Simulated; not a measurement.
## GdIn3 with antiparallel moments: spectral function in the small cell's zone

Aim: the bands of GdIn3 with antiparallel moments unfolded onto the small cell's zone, to see what the magnetic order does to them. Spin–orbit coupling is left out of the bands unless a step names it.

Program: an electronic-structure code. Level of theory: DFT, LDA+U, plane-wave PAW, default files, scalar-relativistic. Results are calculated unless marked as measured.

In doubt: warnings of the run leave room for a lower electronic state, so energies may not be the lowest and differences between runs may mislead.

### 1. The starting structure

Symmetry: Pm-3m, No. 221, cubic system. The conventional cell has a = 4.639 Å, b = 4.639 Å, c = 4.639 Å, α = 90.00°, β = 90.00°, γ = 90.00°. Nearest to Gd lie 12 In at 3.28 Å. Nearest to In lie 8 In at 3.28 Å and 4 Gd at 3.28 Å. In has 4 Gd at 3.28 Å and 8 In at 3.28 Å nearest. How the cell was made: magnetic; ordering vector: [0.5, 0.0, 0.0]. Farther neighbours are not listed.

Structure file:

```cif
data_structure
_symmetry_space_group_name_H-M 'P 1'
_symmetry_Int_Tables_number 1
_cell_length_a 9.2787
_cell_length_b 4.6393
_cell_length_c 4.6393
_cell_angle_alpha 90.000
_cell_angle_beta 90.000
_cell_angle_gamma 90.000
_cell_volume 199.71
loop_
_atom_site_label
_atom_site_type_symbol
_atom_site_fract_x
_atom_site_fract_y
_atom_site_fract_z
_atom_site_occupancy
Gd1 Gd 0.00000 0.00000 0.00000 1
Gd2 Gd 0.50000 0.00000 0.00000 1
In3 In 0.25000 0.50000 0.00000 1
In4 In 0.75000 0.50000 0.00000 1
In5 In 0.00000 0.50000 0.50000 1
In6 In 0.50000 0.50000 0.50000 1
In7 In 0.25000 0.00000 0.50000 1
In8 In 0.75000 0.00000 0.50000 1
```

### 2. Unfolding onto the small cell

The supercell folds the bands of 2 small cells together. Projecting each state on the small cell's wave vectors undoes that and gives the initial-state part of what angle-resolved photoemission maps, without matrix elements.

File input.yaml:

```yaml
crystal:
  lattice:
    - [9.27868054, 0.0, 0.0]
    - [0.0, 4.63934027, 0.0]
    - [0.0, 0.0, 4.63934027]
  atoms:
    - { symbol: Gd, position: [0.0, 0.0, 0.0], spin: 7.0 }
    - { symbol: Gd, position: [0.5, 0.0, 0.0], spin: -7.0 }
    - { symbol: In, position: [0.25, 0.5, 0.0] }
    - { symbol: In, position: [0.75, 0.5, 0.0] }
    - { symbol: In, position: [0.0, 0.5, 0.5] }
    - { symbol: In, position: [0.5, 0.5, 0.5] }
    - { symbol: In, position: [0.25, 0.0, 0.5] }
    - { symbol: In, position: [0.75, 0.0, 0.5] }
magnetization:
  spin_polarized: true
kpoints:
  mp_grid: { grid: [4, 6, 6] }
scf:
  occupations: { method: fermi_dirac, width: 0.05 }
  n_extra_bands: 11
hamiltonian:
  xc: lda
  pseudopotentials: { kind: paw }
  hubbard: [{ species: Gd, l: f, u_eff: 6 }]
output:
  forces: true
  stress: true
  dos:
    projected: true
    de: 0.05
    e_range: [-30, 12]
    method: { smearing: { sigma: 0.1, scheme: gaussian } }
  eigenstates:
    kpoints:
      - [0.0, 0.0, 0.0]
      - [0.0, 0.08333333, 0.0]
      - [0.0, 0.16666667, 0.0]
      - [0.0, 0.25, 0.0]
      - [0.0, 0.33333333, 0.0]
      - [0.0, 0.41666667, 0.0]
      # [... 33 more points ...]
      - [0.0, 0.5, 0.16666667]
      - [0.0, 0.5, 0.08333333]
    e_range: [-9.0, 4.0]
    unfold: { supercell_matrix: [[2, 0, 0], [0, 1, 0], [0, 0, 1]] }
  write_density: true
  write_potential: true
  elf: true
  volumetric_format: npy
```

The run is started by

```console
> dft run input.yaml --threads 4 --pin off --max-ram 10240MiB --backend cpu --events-out ev --progress --plain --runs-dir out
```

Numbers of over 12 decimals in the logs are rounded to 6 here.

The log of the run:

```text
Gd: projections on atomic orbitals take those of the free atom [Kr 4d10] 4f7 5s2 5p6 5d1 6s2, of charge +0.00 (hamiltonian.pseudopotentials.projection_atoms); the dataset's partial waves leave at most 2.5e-4 of an orbital's norm unspanned inside its sphere
In: projections on atomic orbitals take those of the free atom [Kr] 4d10 5s2 5p1, of charge +0.00 (hamiltonian.pseudopotentials.projection_atoms); the dataset's partial waves leave at most 3.8e-6 of an orbital's norm unspanned inside its sphere
scf.n_extra_bands = 11 over 57 filled bands (N_el = 114.0): the run solves 68 bands
Engine: dft, x86_64-unknown-linux-gnu
Pseudopotentials: kind: paw
Pseudopotential: Gd, paw, valence charge 18, recommended cutoff 420 eV (normal), Gd.paw
Pseudopotential: In, paw, valence charge 13, recommended cutoff 420 eV (normal), In.paw
Functional definition: SPW92
  exchange = slater_x
  correlation = pw_c
Crystal: 8 atoms, lattice volume = 199.709 Å³
Basis set: ecut = 420 eV, 3871 PW (Γ)
Bands: 68, of which v1, the nominal top of the filled ones, is band 57 counted from 1 (56 counted from 0)
Symmetry: 16 space group operations
Space group: P4/mmm (ITA 123), of the structure as read, at distance tolerance 5.8e-5 Å
Magnetic group: BNS 123.348 (UNI 1008), of the structure as read, at distance tolerance 5.8e-5 Å
k-points: 30 of 144
Non-local potential: Gd, projectors of the file, l = 0: 3, l = 1: 2, l = 2: 2, l = 3: 3
Non-local potential: In, projectors of the file, l = 0: 2, l = 1: 2, l = 2: 2, l = 3: 2
PAW form: soft (Blöchl's): semilocal exchange-correlation on the pseudo side does not see the compensation charge
PAW frozen core: Gd, regenerated for the run's functional, and the local potential with it (the file was generated under x = pbe(κ = 0.804, μ = 0.219515), c = pbe(β = 0.066725))
PAW frozen core: In, regenerated for the run's functional, and the local potential with it (the file was generated under x = pbe(κ = 0.804, μ = 0.219515), c = pbe(β = 0.066725))
PAW one-centre angular grid: Gd, 590 points (default); XC on 64 Gauss nodes
PAW one-centre angular grid: In, 590 points (default); XC on 64 Gauss nodes
Initial density: superposition of atomic densities (chi_scale 0.1, normalization cell, long waves kept (reshape's long-wave potential 0.00 eV rms))
Starting moments: Σ|m| = 14 μB on 2 of 8 sites
Starting magnetic order: antiferromagnet; a translation exchanges its spin sublattices: spin-degenerate at every k-point
Initial wavefunctions: pseudopotential atomic-orbital guess
Functional: x = slater, c = lda
SCF iter   1: F=—  HF=-51000.892617 eV  |F-HF|=—  |Δ(HF+E_count)|=         —  Δρ=2.57e-2 (↑2.57e-2 ↓2.57e-2)  dr2=6.68e0  dr2_m=4.49e-1  M=0.000 μB ∫|m|=14.610 μB  β_m=0.30  ethr=3.10e-3  ⟨swp⟩=6.6  Hψ=7058  notcnv=0  defer=3
Mixer restart at iter 1: flushing history
preconditioner: auto → Kerker (q_TF=auto, 2.485 Å⁻¹)  [metal: Δε(μ)=0.024 eV  Ē_g=12.249 eV  σ=0.050 eV  W_gap=0.12  n_scr=54 (ndim 8)  ℏωp=27.6 eV  f_vac=0.000  D(μ)=5.61/eV (n_scr^D=38)]
spin=Collinear: Kerker preconditioning applied to the charge; magnetization (m = ρ↑ − ρ↓) channel mixes plain (no charge-response kernel on spin).
SCF iter   2: F=—  HF=-50999.824453 eV  |F-HF|=—  |Δ(HF+E_count)|=    1.07e0  Δρ=2.03e-2 (↑2.03e-2 ↓2.03e-2)  dr2=3.16e0  dr2_m=3.56e-1  M=0.000 μB ∫|m|=14.710 μB  β_m=0.65  ethr=3.10e-3  ⟨swp⟩=2.9  Hψ=2669  notcnv=0  defer=18
SCF iter   3: F=—  HF=-51000.511434 eV  |F-HF|=—  |Δ(HF+E_count)|=   6.87e-1  Δρ=5.25e-3 (↑5.25e-3 ↓5.25e-3)  dr2=2.27e-1  dr2_m=2.44e-2  M=0.000 μB ∫|m|=14.774 μB  β_m=0.67  ethr=2.78e-3  ⟨swp⟩=4.4  Hψ=6420  notcnv=0  defer=11
SCF iter   4: F=—  HF=-51000.325850 eV  |F-HF|=—  |Δ(HF+E_count)|=   1.86e-1  Δρ=2.46e-3 (↑2.46e-3 ↓2.46e-3)  dr2=2.20e-2  dr2_m=8.17e-3  M=0.000 μB ∫|m|=14.720 μB  β_m=0.61  ethr=2.00e-4  ⟨swp⟩=5.4  Hψ=4776  notcnv=0  defer=107
SCF iter   5: F=—  HF=-51000.343793 eV  |F-HF|=—  |Δ(HF+E_count)|=   1.79e-2  Δρ=1.06e-3 (↑1.06e-3 ↓1.06e-3)  dr2=1.37e-2  dr2_m=5.14e-4  M=0.000 μB ∫|m|=14.719 μB  β_m=0.81  ethr=1.93e-5  ⟨swp⟩=3.6  Hψ=4107  notcnv=0  defer=109
SCF iter   6: F=—  HF=-51000.343567 eV  |F-HF|=—  |Δ(HF+E_count)|=   2.26e-4  Δρ=2.40e-4 (↑2.40e-4 ↓2.40e-4)  dr2=7.17e-4  dr2_m=2.52e-6  M=0.000 μB ∫|m|=14.708 μB  β_m=0.90  ethr=1.21e-5  ⟨swp⟩=3.1  Hψ=4081  notcnv=0  defer=107
SCF iter   7: F=—  HF=-51000.343437 eV  |F-HF|=—  |Δ(HF+E_count)|=   1.30e-4  Δρ=5.98e-5 (↑5.98e-5 ↓5.98e-5)  dr2=3.98e-5  dr2_m=1.35e-6  M=0.000 μB ∫|m|=14.707 μB  β_m=0.95  ethr=6.29e-7  ⟨swp⟩=2.2  Hψ=3519  notcnv=0  defer=106
SCF iter   8: F=—  HF=-51000.343437 eV  |F-HF|=—  |Δ(HF+E_count)|=   5.69e-7  Δρ=1.74e-5 (↑1.74e-5 ↓1.74e-5)  dr2=4.10e-6  dr2_m=4.53e-9  M=0.000 μB ∫|m|=14.707 μB  β_m=0.98  ethr=3.49e-8  ⟨swp⟩=2.0  Hψ=3777  notcnv=0  defer=106
SCF iter   9: F=—  HF=-51000.343435 eV  |F-HF|=—  |Δ(HF+E_count)|=   1.24e-6  Δρ=6.56e-6 (↑6.56e-6 ↓6.56e-6)  dr2=2.72e-7  dr2_m=2.74e-8  M=0.000 μB ∫|m|=14.707 μB  β_m=0.99  ethr=3.60e-9  ⟨swp⟩=2.0  Hψ=3762  notcnv=0  defer=106
SCF iter  10: F=—  HF=-51000.343435 eV  |F-HF|=—  |Δ(HF+E_count)|=   6.42e-8  Δρ=1.23e-6 (↑1.23e-6 ↓1.23e-6)  dr2=1.56e-8  dr2_m=7.16e-10  M=0.000 μB ∫|m|=14.707 μB  β_m=0.99  ethr=2.38e-10  ⟨swp⟩=2.8  Hψ=3812  notcnv=0  defer=106
SCF iter  11: F=-51000.343435 eV  HF=-51000.343435 eV  |F-HF|=2.95e-9  |Δ(HF+E_count)|=   1.48e-9  Δρ=3.68e-7 (↑3.68e-7 ↓3.68e-7)  dr2=2.43e-9  dr2_m=9.19e-12  M=0.000 μB ∫|m|=14.707 μB  ethr=1.37e-11  ⟨swp⟩=15.6  Hψ=16763  notcnv=0
SCF 1 converged in 11 iterations: F = -51000.343435 eV  dr2 = 2.43e-9
  greatest PAW one-centre occupation: 0.997 electrons in one spin orbital (limit 2), on the Gd atom at site 1 (counted from 0), in its partial waves of l = 0
WARN: an SCF from ferromagnetic starting moments (-7.00, -7.00, 0.00, 0.00, 0.00, 0.00, 0.00, 0.00 Bohr magnetons, atom by atom) was not made, by what the run has read of turns of its moments that order reads lower: the deck asks for what bars it, or types moments that do (magnetization.spin_polarized, in the input reference, names some of the keys), or the run goes by scf.lower_state_search: light, the default, which as a rule tries one only behind a close that has lost an order of both signs, or on which an open d or half-filled 4f shell of a PAW file has lost a moment that was set nearer to Hund's than to what is left; [rest of the remark cut]
NSCF: frozen V_eff on 41 k-points
SCF converged after 11 iterations
Magnetization: 0.0000 μB (57.0000 up, 57.0000 down)
Absolute magnetization: 14.7113 μB (∫|ρ↑−ρ↓|, with the PAW one-centre terms)
Spin contamination: 7.0785 ħ² per cell (⟨S²⟩ above its minimum at these occupations)
Per-site moments (μB) at R_I (Å): [(7.155329, 1.353210), (-7.155329, 1.353210), (1.1570868839895515e-16, 1.353210), (-1.2678809934140397e-16, 1.353210), (-0.00228605, 1.353210), (0.00228605, 1.353210), (1.5914580764179126e-16, 1.353210), (-1.7022521858424021e-16, 1.353210)]
Free energy (F): -51000.343435 eV
Harris-Foulkes:  -51000.343435 eV  (|F-HF|=2.95e-9)
Internal energy: -51000.304413 eV  (E = F + TS)
E sigma→0 (E₀):  -51000.323924 eV
Entropy (-TS):   -0.039022 eV (-4.878 meV/atom)
Fermi energy:    11.979790 eV
--- Per-component energies (eV) ---
  E_band       = -125.799936
  E_kinetic    = 2272.632824
  E_local      = -10110.210019  (includes V_loc(G=0)·N_el)
  E_nonlocal   = 2797.672360
  E_hartree    = 4046.938410
  E_xc         = -1751.298567
  E_vxc        = -1120.616222  (∫ρ·V_xc dr)
  E_hubbard    = 0.128198  (on-site DFT+U / exact-exchange correction)
  E_vhub       = -41.823473  (the Hubbard potential's part of the band-sum identity)
  E_paw        = -36570.444422  (= ΣΔE_a)
  E_vpaw       = -2017.332968  (= ΣTr[D̂ρ^β])
  E_aug_tail   = 0.000154  (compensation charges beyond the density's cutoff)
  E_ewald      = -11689.988634
  E_core_change = 4.265285  (= ΣΔE_core)
  E_smearing   = -0.039022  (= −TS)
  E_closure    = 0.000000  (closes the sum)
  Σ components = -51000.343435   (vs F -51000.343435, Δ=0.00e0)
--- Forces (eV/Å), atoms counted from 1 ---
  atom   1  Gd     0.00000000     0.00000000     0.00000000
  atom   2  Gd    -0.00000000     0.00000000     0.00000000
  atom   3  In     0.00000000     0.00000000     0.00000000
  atom   4  In    -0.00000000     0.00000000     0.00000000
  atom   5  In    -0.00000000     0.00000000     0.00000000
  atom   6  In     0.00000000     0.00000000     0.00000000
  atom   7  In     0.00000000     0.00000000     0.00000000
  atom   8  In    -0.00000000     0.00000000     0.00000000
  max |Σ_I F_I| component: 2.52e-29 eV/Å
--- Stress (GPa, compression-positive) ---
       -4.009906       0.000000       0.000000
        0.000000      -4.206044       0.000000
        0.000000       0.000000      -4.206044
  P = ⅓ Tr σ = -4.1407 GPa (-41.407 kbar)
--- Band table (eV; the first three rows and the last of 60) ---
  k-point 0 ↑: bands = [... 53 lower, 10.6615, 10.6615, 10.6639, 11.0156, 13.5795, 13.5795, 13.6789, 13.8187, ... 7 higher]
  k-point 1 ↑: bands = [... 53 lower, 10.6715, 10.7791, 11.4441, 12.0952, 12.6451, 12.8296, 13.6414, 13.7092, ... 7 higher]
  k-point 2 ↑: bands = [... 53 lower, 10.6383, 11.2622, 11.9113, 12.0359, 12.5768, 13.0929, 13.3242, 13.4891, ... 7 higher]
  k-point 29 ↓: bands = [... 53 lower, 10.3233, 10.3959, 10.6866, 10.6866, 10.7202, 10.7202, 14.2483, 14.4347, ... 7 higher]
Occupation matrices written to <dir>
```

Run time: 42 s. Hardware: 4 threads of AMD EPYC 7B13 (Zen 3), shared host; peak memory 1.4 GiB.

This step gave:

```yaml
free_energy: -51000.3434 eV
energy_at_zero_smearing: -51000.3239 eV
smearing_term_ts: 0.03902 eV
fermi_energy: 11.98 eV
absolute_magnetization: 14.71 μB
site_moments: 7.155, -7.155, 1.16e-16, -1.27e-16, -0.002286, 0.002286, 1.59e-16, -1.70e-16 μB
symmetry_operations: 16
pressure: -4.141 GPa
zero_of_energy: Fermi level
share_of_occupied_states_in_no_projected_shell: 8.00e-4 of the occupied states in the window
dos_at_the_fermi_level: 5.004 states/eV/cell
```

A(k,E), total, spin up over k along the path and E. Zero: Fermi level.

Values in eV⁻¹, 12 rows by 16 columns, each cell a mean:
```
2.91 1.89 2.28 2.13 2.73 1.95 2.14 2.48 1.81 1.41 1.78 1.55 2.51 2.34 1.42 2.16
0.76 1.87 1.70 1.52 1.24 0.86 1.18 0.96 1.49 0.25 0.22 0.20 1.04 0.99 0.20 0.67
0.25 1.09 0.64 1.22 0.80 1.38 0.80 0.32 0.96 0.40 0.11 0.28 0.81 0.29 0.13 0.74
1.14 0.94 1.34 1.05 1.32 1.49 1.10 1.32 1.19 0.77 0.19 0.51 0.92 0.88 0.50 1.72
1.75 1.77 1.78 0.62 0.19 0.76 1.42 1.45 0.28 1.71 2.02 1.87 1.70 1.99 1.88 0.26
1.17 0.69 0.50 0.56 0.32 0.32 0.58 0.97 0.82 0.83 1.08 1.28 0.56 0.70 1.25 0.21
0.72 0.15 0.21 0.57 0.74 0.28 1.19 1.09 0.97 0.52 0.84 0.36 0.55 0.47 0.47 0.85
0.23 0.33 0.08 0.52 0.46 1.21 0.36 0.13 1.10 1.50 1.36 0.99 0.24 0.68 0.80 0.43
0.08 0.45 0.12 0.60 1.56 0.59 0.09 0.07 0.15 0.62 1.52 1.26 0.29 0.70 1.87 1.67
0.10 0.37 0.82 1.01 0.89 0.20 0.10 0.10 0.13 0.57 0.23 0.69 1.01 0.52 0.41 0.97
0.37 0.58 1.36 0.93 0.60 0.82 0.39 0.38 0.63 0.71 0.40 0.46 1.10 0.99 0.41 0.47
2.84 3.37 2.90 2.81 2.79 3.17 3.04 2.85 3.35 2.80 2.77 2.78 2.83 2.84 2.77 2.78
```
Columns: k along the path (Å⁻¹) from 0 to 5.12 (not evenly spaced); rows upwards: E (eV) from -8.7 to 2.56.

A(k,E), total, spin dn over k along the path and E. Zero: Fermi level.

Ten even steps from '0' (0.07 eV⁻¹) to '9' (3.50 eV⁻¹), each cell a mean:
```
965576688866797666566577876569
695563366531564241122126752114
135763444223314440000013320003
013215411225101410000002300001
003103311334000201000022100012
012112255432102521000002200025
231342322342224142100112310173
976785100146783016211225641520
222432100111223003877574367500
113121100100011200255631235300
531001110100252232312201002300
210001022002435112132001012132
020000101004101520011011010001
010000110032000253111220011000
002000022440000014687300057532
001000045300000000244310014556
000100221000000000201221001321
000213233000000001100123200023
000133311200000002000023310000
011243111221101121111112421111
778987777798777897777777877777
789877777789778987777777777777
```
Columns: k along the path (Å⁻¹) from 0 to 5.12 (not evenly spaced); rows upwards: E (eV) from -8.7 to 2.56.

Peaks of A(k,E) at the labelled points: for each region the eleven nearest the zero at most, each over 6 % of that point's highest, and the highest may be left out; weight and spread sum the levels within three half widths or 0.3 eV, so near peaks share levels. Peaks of the spectral function:

```
point  weight on  E (eV)  A (1/eV)  weight near the peak  rms spread of levels (eV)
    Γ      total   -8.24     11.14                 6.994                      0.006
    Γ      total    -2.9     6.526                 3.991                      0.002
    Γ      total   -1.32     9.694                 6.018                      0.022
    Γ      total    2.18     7.875                 9.787                      0.312
    X      total   -8.24     11.37                 7.006                      0.009
    X      total   -7.42     4.091                  1.99                          0
    X      total   -6.78     3.706                 1.999                      0.005
    X      total   -1.42      8.93                 7.921                      0.213
    X      total    1.62     9.283                 5.665                      0.049
    X      total    2.38     6.425                  5.19                      0.154
    M      total   -8.24     11.19                 6.994                      0.009
    M      total    -6.4     3.537                 2.001                      0.009
    M      total   -5.28     6.563                 3.989                      0.004
    M      total   -3.56     3.347                 1.997                          0
    M      total   -0.34     6.354                 3.933                      0.022
    M      total     1.3     4.054                 4.335                      0.289
    M      total     1.9     4.585                 3.512                      0.282
    M      total    2.54     10.04                  6.93                      0.086
    R      total   -8.24     11.18                 6.997                      0.005
    R      total   -4.96     9.689                 6.008                      0.014
    R      total    -3.5      3.54                 1.994                      0.003
    R      total   -1.98     9.655                 5.992                      0.005
    R      total    2.08     4.184                 4.078                      0.188
    R      total    2.42     5.187                 7.083                      0.311
```

The DOS has structure finer than the step of the table below, so its rows give means over 1 eV, whole bins alone (the curve runs from -24.7 to 2.33 eV). Peaks (eV: height): total -22.9: 29.8, -20.7: 26.9, -14.3: 148, -8.3: 65.1; Gd 4f -8.3: 64.2; In 5p -2.4: 2.77, -1.3: 6.21, 0.8: 2.63, 1.4: 2.65; In 5s -7.1: 1.23, -5.2: 2.33, -4.7: 2.51, -3.5: 1.24; Gd 5d -1.3: 2.72, 0.0: 1.92, 1.4: 2.41, 2.2: 4.46.

* holds the states left over by the projection beside any projected weight of its own. Table of DOS by E, zero at the Fermi level; means over each step; 7 of 9 lines; values in states/eV/cell:

```
E (eV)   total    Gd 4f   In 5p    In 5s    Gd 5d    Gd 6s   Gd 6p*
   -24       0        0       0        0        0        0        0
   -23    6.00        0   0.111   0.0140  0.00156  0.00106        0
   -22  5.3e-4        0  8.8e-6        0        0        0        0
   -21    5.47        0   0.135   0.0184  0.00190  0.00148        0
   -20   0.531        0  0.0124  0.00148   1.7e-4   1.4e-4        0
   -19       0        0       0        0        0        0        0
   -18       0        0       0        0        0        0        0
   -17       0        0       0        0        0        0        0
   -16       0        0       0        0        0        0        0
   -15    5.87   6.2e-4  0.0138  0.00935  0.00996  0.00351  0.00171
   -14    54.1  0.00585   0.108   0.0383   0.0819   0.0171   0.0254
   -13       0        0       0        0        0        0        0
   -12       0        0       0        0        0        0        0
   -11       0        0       0        0        0        0        0
   -10       0        0       0        0        0        0        0
    -9   0.400   0.0227  0.0758    0.206  0.00144   0.0911  0.00216
    -8    15.3     14.0   0.453    0.652   0.0316    0.145   0.0195
    -7    1.90  0.00339   0.733    0.911    0.153   0.0588   0.0318
    -6    1.83  0.00175   0.694    0.818    0.188   0.0893   0.0236
    -5    3.66  0.00465    1.06     1.93    0.521   0.0583   0.0497
    -4    1.84  0.00302   0.540    0.894    0.351   0.0141   0.0183
    -3    2.02  0.00381   0.955    0.581    0.371   0.0771   0.0196
    -2    3.57  0.00582    2.38    0.336    0.662    0.102   0.0589
    -1    5.53   0.0120    3.17    0.236     1.97   0.0375   0.0614
     0    3.27   0.0298    1.46    0.531     1.14   0.0535   0.0373
     1    4.38    0.114    1.96    0.708     1.41   0.0813   0.0832
```

[end of part 1 of 2]

[Logs are printed without paths, hosts, clocks, repeated set-up lines and the standing remarks that a program may print on its own settings, such as how far it seeks lower states.]

[Hosts, paths, dates, database ids (printed as entryN), source tags and the programs' standing remarks are cut or masked in the printed files.]

[Maps of the electrostatic potential energy from the program leave out the sawtooth potential of an applied field or a dipole correction, so their vacuum need not be flat; work functions include it.]
